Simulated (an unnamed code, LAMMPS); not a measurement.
## Glassy 57SiO2-27Al2O3-16BaO (mol %) (149 atoms): cost and accuracy of settings

Aim: see how far forces, energy, pressure and gap of glassy 57SiO2-27Al2O3-16BaO (mol %) (149 atoms) move when the settings change, and what each change costs. A setting counts as converged where the r.m.s. difference of forces stays under 1 % of the r.m.s. force.

Calculated with the unnamed code; Kohn-Sham DFT, PBE, PAW (set soft_2), plane waves.

This is a report of a sequence of runs, with most program output left out.

### Step 1. Set-up

The cell holds 149 atoms: 25 Si, 24 Al, 7 Ba and 93 O. Cell: a = 12.759 Å, b = 12.759 Å, c = 12.759 Å, α = 90.0°, β = 90.0°, γ = 90.0°. 149 atoms (25 Si, 24 Al, 7 Ba, 93 O) placed at random at 3.04 g/cm³, melted at 4000 K for 10 ps at fixed volume with the Morse and Coulomb pair potential with partial charges (Pedone, Malavasi, Menziani, Cormack and Segre, J. Phys. Chem. B 110, 11780 (2006)). Quenched from 4000 K to 300 K at 25 K/ps and fixed volume, held 5 ps.

Before any run, some limits are plain. The quench rate of 25 K/ps is orders of magnitude faster than experiment, which tends to freeze in extra defects. The network of bonds at the start is that of the classical potential that made the cell, and needn't be the one that DFT or experiment would give. The Brillouin zone is sampled at Γ only, in a cell whose shortest periodic width is 13 Å. The levels lack spin–orbit coupling, which is large for the heavy elements here.

### Step 2. How the cell was made

A classical potential makes the cell.

This step: classical MD, Morse and Coulomb pair potential with partial charges (Pedone, Malavasi, Menziani, Cormack and Segre, J. Phys. Chem. B 110, 11780 (2006)) (LAMMPS 22 Jul 2025 - Update 4).

Contents of in.lmp:

```
# melt-quench of Si25Al24Ba7O93
units metal
atom_style charge
boundary p p p
region box block 0 12.7591 0 12.7591 0 12.7591
create_box 4 box
mass 1 28.0850   # Si
mass 2 26.9815   # Al
mass 3 137.3270   # Ba
mass 4 15.9990   # O
create_atoms 1 random 25 254758 NULL overlap 1.5 maxtry 2000
create_atoms 2 random 24 254765 NULL overlap 1.5 maxtry 2000
create_atoms 3 random 7 254772 NULL overlap 1.5 maxtry 2000
create_atoms 4 random 93 254779 NULL overlap 1.5 maxtry 2000
pair_style hybrid/overlay pedone 5.5 coul/long 8.0
pair_coeff * * coul/long
pair_coeff 1 4 pedone 0.340554 2.006700 2.100000 1   # Si-O
pair_coeff 2 4 pedone 0.361581 1.900442 2.164818 0.9   # Al-O
pair_coeff 3 4 pedone 0.065011 1.547596 3.393410 5   # Ba-O
pair_coeff 4 4 pedone 0.042395 1.379316 3.618701 22   # O-O
set type 1 charge 2.4
set type 2 charge 1.8
set type 3 charge 1.2
set type 4 charge -1.2
kspace_style pppm 1.0e-4
neigh_modify delay 0 every 1 check yes
thermo_style custom step time temp pe press density
thermo_modify norm yes
timestep 0.002
thermo 100
min_style cg
minimize 1e-4 1e-4 200 2000
reset_timestep 0
velocity all create 4000 254759 mom yes dist gaussian
# [... 11 lines left out ...]
fix md all nvt temp 4000 300 0.2
run 74000 post no
unfix md
thermo 1250
fix md all nvt temp 300 300 0.2
run 2500 post no
unfix md
write_dump all custom glass.dump id type xs ys zs modify sort id
```

On the command line:

```
> lmp -in in.lmp -log none -nocite
```

### Step 3. Plane-wave single point

The first run fixes the reference, at a cutoff of 420 eV.

Contents of input.yaml:

```yaml
crystal:
  lattice:
    - [12.7591, 0.0, 0.0]
    - [0.0, 12.7591, 0.0]
    - [0.0, 0.0, 12.7591]
  atoms:
    - { symbol: Si, position: [0.40445, 0.16267, 0.43827] }
    - { symbol: Si, position: [0.801, 0.14828, 0.72895] }
    - { symbol: Si, position: [0.16423, 0.42629, 0.32439] }
    - { symbol: Si, position: [0.27396, 0.09871, 0.99365] }
    - { symbol: Si, position: [0.89707, 0.41423, 0.58932] }
    - { symbol: Si, position: [0.45559, 0.5258, 0.01046] }
    - { symbol: Si, position: [0.67217, 0.58575, 0.66039] }
    - { symbol: Si, position: [0.01274, 0.56109, 0.19372] }
    - { symbol: Si, position: [0.76419, 0.5558, 0.21558] }
    - { symbol: Si, position: [0.87214, 0.73477, 0.71927] }
    - { symbol: Si, position: [0.0909, 0.28665, 0.52109] }
    - { symbol: Si, position: [0.88958, 0.80232, 0.40472] }
    - { symbol: Si, position: [0.39511, 0.7581, 0.95095] }
    - { symbol: Si, position: [0.0498, 0.46776, 0.95364] }
    - { symbol: Si, position: [0.6683, 0.97556, 0.84433] }
    - { symbol: Si, position: [0.62765, 0.07877, 0.46338] }
    - { symbol: Si, position: [0.63584, 0.54577, 0.42865] }
    - { symbol: Si, position: [0.30246, 0.08771, 0.23723] }
    - { symbol: Si, position: [0.49049, 0.24325, 0.71856] }
    - { symbol: Si, position: [0.89934, 0.199, 0.08668] }
    - { symbol: Si, position: [0.01759, 0.17677, 0.85694] }
    - { symbol: Si, position: [0.08206, 0.6187, 0.75914] }
    - { symbol: Si, position: [0.09677, 0.9912, 0.72777] }
    - { symbol: Si, position: [0.25425, 0.89139, 0.37064] }
    - { symbol: Si, position: [0.74037, 0.38458, 0.05051] }
    - { symbol: Al, position: [0.27124, 0.3589, 0.92237] }
    - { symbol: Al, position: [0.1731, 0.82108, 0.86839] }
    - { symbol: Al, position: [0.28051, 0.48651, 0.69695] }
    - { symbol: Al, position: [0.01725, 0.59638, 0.4716] }
    - { symbol: Al, position: [0.4509, 0.39226, 0.52221] }
    - { symbol: Al, position: [0.79444, 0.98674, 0.04755] }
    - { symbol: Al, position: [0.92954, 0.84203, 0.94472] }
    [... 111 atom lines left out ...]
    - { symbol: O, position: [0.97363, 0.66298, 0.69367] }
    - { symbol: O, position: [0.82088, 0.83797, 0.64011] }
    - { symbol: O, position: [0.16028, 0.04919, 0.00211] }
    - { symbol: O, position: [0.07526, 0.50564, 0.28916] }
    - { symbol: O, position: [0.34753, 0.83986, 0.43112] }
    - { symbol: O, position: [0.57071, 0.01037, 0.91233] }
kpoints:
  mp_grid: { grid: [1, 1, 1] }
hamiltonian:
  xc: pbe
scf:
  occupations: { method: gaussian, width: 0.025 }
output:
  forces: true
  stress: true
  populations: true
  dos:
    method: { smearing: { sigma: 0.08 } }
    de: 0.1
    projected: { site_lists: { Al: [Al], Ba: [Ba], O: [O], Si: [Si] } }
  eigenvalues: true
  write_density: true
  write_potential: true
  volumetric_format: npy
```

On the command line:

```
> dft run input.yaml --threads 4 --pin off --max-ram 8192MiB --backend cpu --events-out ev --progress --plain --runs-dir out
```

It took 64 s on 4 threads of Arm Neoverse V1, shared host; peak memory 3.2 GiB.

The run gave:

* free energy: -123391.4762 eV
* free energy per atom: -828.1307 eV/atom
* SCF cycles: 10
* pressure: 3.881 GPa
* r.m.s. force component: 1.205 eV/Å
* longest force: 5.826 eV/Å
* Fermi energy: 5.993 eV
* gap (highest filled to lowest empty level): 3.024 eV
* spilling of the projection: 0.01176

The r.m.s. force component of 1.2 eV/Å and the pressure of 3.9 GPa set the scale for the differences below.

### Step 4. Functional HSE06

HSE06 mixes in a quarter of exact exchange at short range, which counters self-interaction, at a higher cost.

This step: Kohn-Sham DFT, HSE06, PAW (set soft_2), plane waves (unnamed code).

Changes to input.yaml since step 3:

```diff
@@ -10,3 +10,3 @@
 hamiltonian:
-  xc: pbe
+  xc: hse06
 scf:
@@ -22,4 +22 @@
   eigenvalues: true
-  write_density: true
-  write_potential: true
-  volumetric_format: npy
```

Wall time 51 s (4 threads); peak memory 0.39 GiB.

The run ended with an error.

The program's message: “Error: memory limit exceeded: the `exchange build` phase needs 12.37 GiB against the run's memory maximum of 8.00 GiB (the exchange builds sum over pairs of orbitals there, since a memory limit declin …”

The refusal is over memory: the job needs 12.37 GiB where 8.00 GiB were allowed.

### Step 5. Functional HSE06

After the refusal for memory the run is tried again with basis.xc_grid typed, in the hope of saving memory. Against the reference, the functional becomes HSE06 and the exchange-correlation grid changes.

Changes to input.yaml since step 4:

```diff
@@ -22 +22,3 @@
   eigenvalues: true
+basis:
+  xc_grid: 1
```

Wall time 50 s (4 threads); peak memory 0.39 GiB.

The run ended with an error.

The program's message: “Error: memory limit exceeded: the `exchange build` phase needs 12.21 GiB against the run's memory maximum of 8.00 GiB (the exchange builds sum over pairs of orbitals there, since a memory limit declin …”

The refusal is over memory: the job needs 12.21 GiB where 8.00 GiB were allowed.

### Step 6. Functional r2SCAN (500 eV)

The meta-GGA r2SCAN uses the kinetic energy density as well as the density and its gradient. Besides, the cutoff goes from 420 to 500 eV.

This step: Kohn-Sham DFT, r2SCAN, PAW (set soft_2), plane waves (unnamed code).

Changes to input.yaml since step 5:

```diff
@@ -10,3 +10,3 @@
 hamiltonian:
-  xc: hse06
+  xc: r2scan
 scf:
@@ -22,3 +22 @@
   eigenvalues: true
-basis:
-  xc_grid: 1
```

The job ended after 2.2 min (4 threads; peak memory 6.1 GiB; 8.5 min of CPU time).

Forces differ from the reference by 125 meV/Å r.m.s., 10 % of their size; the pressure by -4.3 GPa and the gap by +0.54 eV. It took 2.2 min and 10 cycles; the reference's time can't be set against it, since the two runs asked for unlike analyses.

### Step 7. Functional LDA

LDA has no gradient correction and tends to overbind.

This step: Kohn-Sham DFT, LDA, PAW (set soft_2), plane waves (unnamed code).

Changes to input.yaml since step 6:

```diff
@@ -10,3 +10,3 @@
 hamiltonian:
-  xc: r2scan
+  xc: lda
 scf:
```

Elapsed: 61 s, on 4 threads; peak memory 3 GiB; 4 min of CPU time.

Forces differ from the reference by 148 meV/Å r.m.s., 12 % of their size; the pressure by -6.9 GPa and the gap by -0.15 eV.

### Step 8. Functional PBEsol

PBEsol restores the gradient expansion of exchange for slowly varying densities and usually gives shorter bonds in solids than PBE.

This step: Kohn-Sham DFT, PBEsol, PAW (set soft_2), plane waves (unnamed code).

Changes to input.yaml since step 7:

```diff
@@ -10,3 +10,3 @@
 hamiltonian:
-  xc: lda
+  xc: pbesol
 scf:
```

Run time: 63 s. Hardware: 4 threads; peak memory 3.2 GiB.

Forces differ from the reference by 48 meV/Å r.m.s., 4.0 % of their size; the pressure by -2.9 GPa and the gap by -0.056 eV.

### Step 9. Changed: accuracy = "medium"

Changed here: accuracy = "medium".

This step: Kohn-Sham DFT, PBE, PAW (set soft_2), plane waves (unnamed code).

Changes to input.yaml since step 8:

```diff
@@ -10,3 +10,3 @@
 hamiltonian:
-  xc: pbesol
+  xc: pbe
 scf:
@@ -18,3 +18,3 @@
   dos:
-    method: { smearing: { sigma: 0.08 } }
+    method: { smearing: { sigma: 0.1 } }
     de: 0.1
@@ -22 +22,2 @@
   eigenvalues: true
+accuracy: medium
```

The job ended after 62 s (4 threads; peak memory 3.2 GiB).

Forces differ from the reference by 0 meV/Å r.m.s., 0 % of their size. The change had no effect here: energy, forces and cycles are those of the reference.

Runs without a result: functional HSE06 (refused); functional HSE06 (refused).

### Step 10. Cost against change

Differences are against the plane-wave reference (Kohn-Sham DFT, PBE, PAW (set soft_2), plane waves), whose r.m.s. force component is 1.20 eV/Å. Energies are set beside the reference only for runs with its functional, potentials and electron count. Times are for 4 threads of Arm Neoverse V1, shared host. The reference's time includes grids, which some other runs skip.

```
                       run  Δ force, r.m.s. (meV/Å)  share of r.m.s. force (%)  Δ energy (meV/atom)  Δ pressure (GPa)  Δ gap (eV)  cycles     time  host memory (GiB)
                 reference                        -                          -                    -                 -           -      10     64 s                3.2
functional r2SCAN (500 eV)                      125                       10.4                    -             -4.31       0.543      10  2.2 min                6.1
            functional LDA                      148                       12.3                    -             -6.91      -0.155      10     61 s                3.0
         functional PBEsol                     48.4                       4.02                    -             -2.87     -0.0558      10     63 s                3.2
       accuracy = "medium"                        0                          0                    0                 0           0      10     62 s                3.2
```

### Step 11. What the reference run shows

With the settings judged, the reference run is read for its physics.

Neighbours are counted within 2.12 Å (O-Si), 2.33 Å (O-Al), 3.52 Å (O-Ba).

Length of the force by element and coordination:

```csv
element,coordination,atoms,mean length of the force (eV/Å),spread,least,most
Al,all,24,1.74,0.716,0.486,3.32
Al,3,2,2.82,0.501,2.32,3.32
Al,4,22,1.64,0.648,0.486,2.93
Ba,all,7,0.763,0.334,0.350,1.37
Ba,6,1,0.597,0,0.597,0.597
Ba,7,1,0.734,0,0.734,0.734
Ba,8,4,0.860,0.412,0.350,1.37
Ba,11,1,0.569,0,0.569,0.569
O,all,93,1.69,1.10,0.165,5.83
O,2,36,1.39,0.980,0.165,4.50
O,3,50,1.83,1.15,0.417,5.83
O,4,7,2.22,0.837,0.634,3.46
Si,all,25,2.45,1.12,0.702,5.51
```

Löwdin charges by element and coordination (they lack the spilled electrons, 0.063 e an atom on average):

```csv
element,coordination,atoms,mean charge (e),spread,least,most
Al,all,24,1.34,0.0465,1.24,1.44
Al,3,2,1.42,0.0254,1.39,1.44
Al,4,22,1.33,0.0414,1.24,1.38
Ba,all,7,1.92,0.0242,1.87,1.95
Ba,6,1,1.87,0,1.87,1.87
Ba,7,1,1.90,0,1.90,1.90
Ba,8,4,1.92,0.0145,1.90,1.94
Ba,11,1,1.95,0,1.95,1.95
O,all,93,-0.852,0.0496,-1.03,-0.765
O,2,36,-0.828,0.0387,-0.942,-0.770
O,3,50,-0.861,0.0483,-1.03,-0.765
O,4,7,-0.906,0.0432,-1.00,-0.857
Si,all,25,1.73,0.039,1.63,1.79
```

Density of states as counts of states in windows of 1 eV (from the Fermi level), total and the larger projections:

| from (eV) | to (eV) | total | O p | Al p | Si p |
| --- | --- | --- | --- | --- | --- |
| -10 | -9 | 21.7 | 15.2 | 0.4 | 1.1 |
| -9 | -8 | 33.8 | 25.3 | 0.9 | 2.9 |
| -8 | -7 | 53.4 | 41.3 | 2.4 | 5.5 |
| -7 | -6 | 61.3 | 49.1 | 3.9 | 4.9 |
| -6 | -5 | 85.1 | 73.2 | 4.0 | 3.2 |
| -5 | -4 | 100.2 | 91.4 | 2.2 | 2.2 |
| -4 | -3 | 105.3 | 99.1 | 1.4 | 1.5 |
| -3 | -2 | 71.7 | 68.7 | 0.8 | 0.5 |
| -2 | -1 | 10.1 | 9.5 | 0.2 | 0.1 |
| -1 | 1 | 0.0 | 0.0 | 0.0 | 0.0 |
| 1 | 2 | 3.4 | 0.2 | 0.3 | 0.1 |
| 2 | 3 | 13.5 | 0.8 | 1.5 | 0.5 |
| 3 | 4 | 40.9 | 2.4 | 4.9 | 2.5 |
| 4 | 5 | 41.4 | 3.0 | 6.7 | 3.4 |

The curve was stored every 0.10 eV, coarse against its broadening of 0.08 eV, so these counts are rough.

Between -26 and -10 eV lie 244 more states.

The levels nearest the highest filled one (over half full), pooled over k-points and spins:

```csv
level less the highest filled one (eV),occupation
-0.519,2
-0.501,2
-0.323,2
-0.311,2
-0.185,2
0,2
3.02,0
3.46,0
3.65,0
4.04,0
4.16,0
4.23,0
```

Electrostatic potential energy in the bc plane at fractional x = 0.173, with atoms of Si and Al and Ba and O within 0.2 Å of it. With pseudopotentials it is smooth inside the atoms' cores, unlike the true potential.

Values in eV, 13 rows by 16 columns, each cell a mean:
```
 -5  -3   8  10   9   7 -23 -10  10  11  11   9   3   0   6   9
 10  10  10   9   9   7   8  10  10  10  10   6  -8  -4  -2   9
  7   9   9   1  -1   7  10  10   9   7   4 -24  -9  -4 -15 -11
  2   7   8   0  -8   4   9   8 -10  -3   6  -4   4   6  -4  -8
 -9 -17   9   7 -22  -5  10   9  -9   1   7  -6 -23 -13   4   7
 -2  -8   2   7 -13   0  10  10  10   9   7 -14 -34 -24   3   8
 -8  -5  -4   6   3   6   8   9   7 -26  -5   4  -5   0   5 -13
  2   2   7   9   9   6  -4   2   7   1   8  11   9   6   0 -19
 10   9   7   8   8   0 -30 -28   4  10  11  11 -12 -24   3   8
 10 -11 -25   0  -9 -31 -13 -10   7  10  10  10   3   0  10  10
 11   7   3   4   6   3   9   9   9  10  10  10   8   9  11  11
 10  10   9   9  10  11  11  11  11  10  11  11  10  11  11  11
-15 -10   8  10  10  10   1   5  11  11  11  11  10  10   9   8
```
Columns run along b (12.8 Å; values clipped at the 3rd and 97th percentile), rows up along c (12.8 Å). Atoms in or near the plane, at fractional coordinates: Si at (0.43, 0.32), Al at (0.82, 0.87), Al at (0.08, 0.51), Ba at (0.78, 0.59), O at (0.81, 0.32), O at (0.29, 0.62), O at (0.42, 0.97), O at (0.32, 0.26), O at (0.05, 0.00).

Valence density in the bc plane at fractional x = 0.173, with atoms of Si and Al and Ba and O within 0.2 Å of it. It is the smooth field of the valence electrons, not physical close to the nuclei.

Ten steps, logarithmic in the rise over the least value, from '0' (0.0 e/Å³) to '9' (6.4 e/Å³), each cell a mean:
```
688742110001369985210000000111211113
344321111111357874210000001122221111
111111122221123332100000112211122111
100001345532111110000112355431134432
311001356643222110111124688753357875
421101244432222112333334689742358996
333321122332211124677533455432235665
467642123565421124799642223444322333
589853125899631113566421235666532113
467642125899631001222211256656642112
233322123565421000123443346666642112
421122222233332111246886334555422455
742123332223455421257997421122124798
642122221113566532235664210112235799
421111110012355433222221101345544565
111222211123343233321000012589864222
013576532357764223321000012589863210
025899743589975333211000001356532100
014688643468864211100000000122211100
012344321234431000000000000000111110
000111000000000000000000000000011111
122210000000000000000000000000001111
566531000000123321000000000000000112
799742100001247764200000000000000124
```
Columns run along b (12.8 Å), rows up along c (12.8 Å). Atoms in or near the plane, at fractional coordinates: Si at (0.43, 0.32), Al at (0.82, 0.87), Al at (0.08, 0.51), Ba at (0.78, 0.59), O at (0.81, 0.32), O at (0.29, 0.62), O at (0.42, 0.97), O at (0.32, 0.26), O at (0.05, 0.00).

Mean Löwdin charges: Al +1.34, Ba +1.92, O -0.85, Si +1.73 e (they miss 1.2 % of the electrons, so they add up to more than the cell's charge).

[end of part 1 of 2]

[Logs are printed without paths, hosts, clocks, repeated set-up lines and the standing remarks that a program may print on its own settings, such as how far it seeks lower states.]

[Hosts, paths, dates, database ids (printed as entryN), source tags and the programs' standing remarks are cut or masked in the printed files.]
